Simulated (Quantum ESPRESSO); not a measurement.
## GaP: electronic free energy of the static lattice less the lowest against volume, fitted and tested on a withheld row

System: GaP, 1 Ga and 1 P in the cell, space group F-43m. From the study “GaP (F-43m): phonon deformation potentials, worked out”.

Method: DFT LDA, scalar-relativistic, plane waves, PseudoDojo norm-conserving pseudopotentials (Quantum ESPRESSO 7.5). Settings shared by all rows: cutoff 88 Ry, 8×8×8 k-mesh, fixed occupations, SCF threshold 1.00e-12 Ry.

Each row is one run; the cell is scaled evenly and the fractional positions agree within 0.0002.

Computed values, one withheld (times on 4 MPI ranks of AMD EPYC 9R14 (Zen 4), shared host):

| volume (Å³/atom) | electronic free energy of the static lattice less the lowest (meV/atom) | time |
| --- | --- | --- |
| 18.372 | 22.19 | 6.5 s |
| 18.958 | ? | 6.4 s |
| 19.545 | 0.00 | 5.8 s |
| 20.131 | 4.66 | 7 s |
| 20.717 | 17.73 | 5.8 s |

Fit the rows given and predict the electronic free energy of the static lattice less the lowest at volume = 18.958 Å³/atom.

**Law.** Energy against volume follows the Birch–Murnaghan form, which is a polynomial in the Eulerian strain: second order (which fixes B′ at 4), a parabola in t = (V/19.545)^(−2/3) − 1. In symbols, E = c0 + c1 t + c2 t², with electronic free energy of the static lattice less the lowest in meV/atom.

**Fit.** Least squares on 4 rows gives c0 = 0.026724, c1 = 5.3802 and c2 = 12360.2.

| volume (Å³/atom) | t | computed | fit | computed − fit |
| --- | --- | --- | --- | --- |
| 18.372 | 0.042124 | 22.19 | 22.186 | 0.004 |
| 19.545 | 0 | 0.00 | 0.027 | -0.027 |
| 20.131 | -0.019502 | 4.66 | 4.623 | 0.037 |
| 20.717 | -0.038079 | 17.73 | 17.745 | -0.015 |

The slope vanishes at t = -2.18e-4, so the minimum lies at V = 19.545 × (1 + t)^(−3/2) = 19.55 Å³/atom. There B = V d²E/dV² = (4/9)(1 + t)² (d²E/dt²) / V = 90 GPa.

**Prediction.** At volume = 18.958 Å³/atom, t = 0.020537, so the law predicts 5.350 meV/atom. The computed value is 5.26 meV/atom, 0.090 below the prediction. The row lies between fitted rows, so this is an interpolation.

[Hosts, paths, dates, database ids (printed as entryN), source tags and the programs' standing remarks are cut or masked in the printed files.]
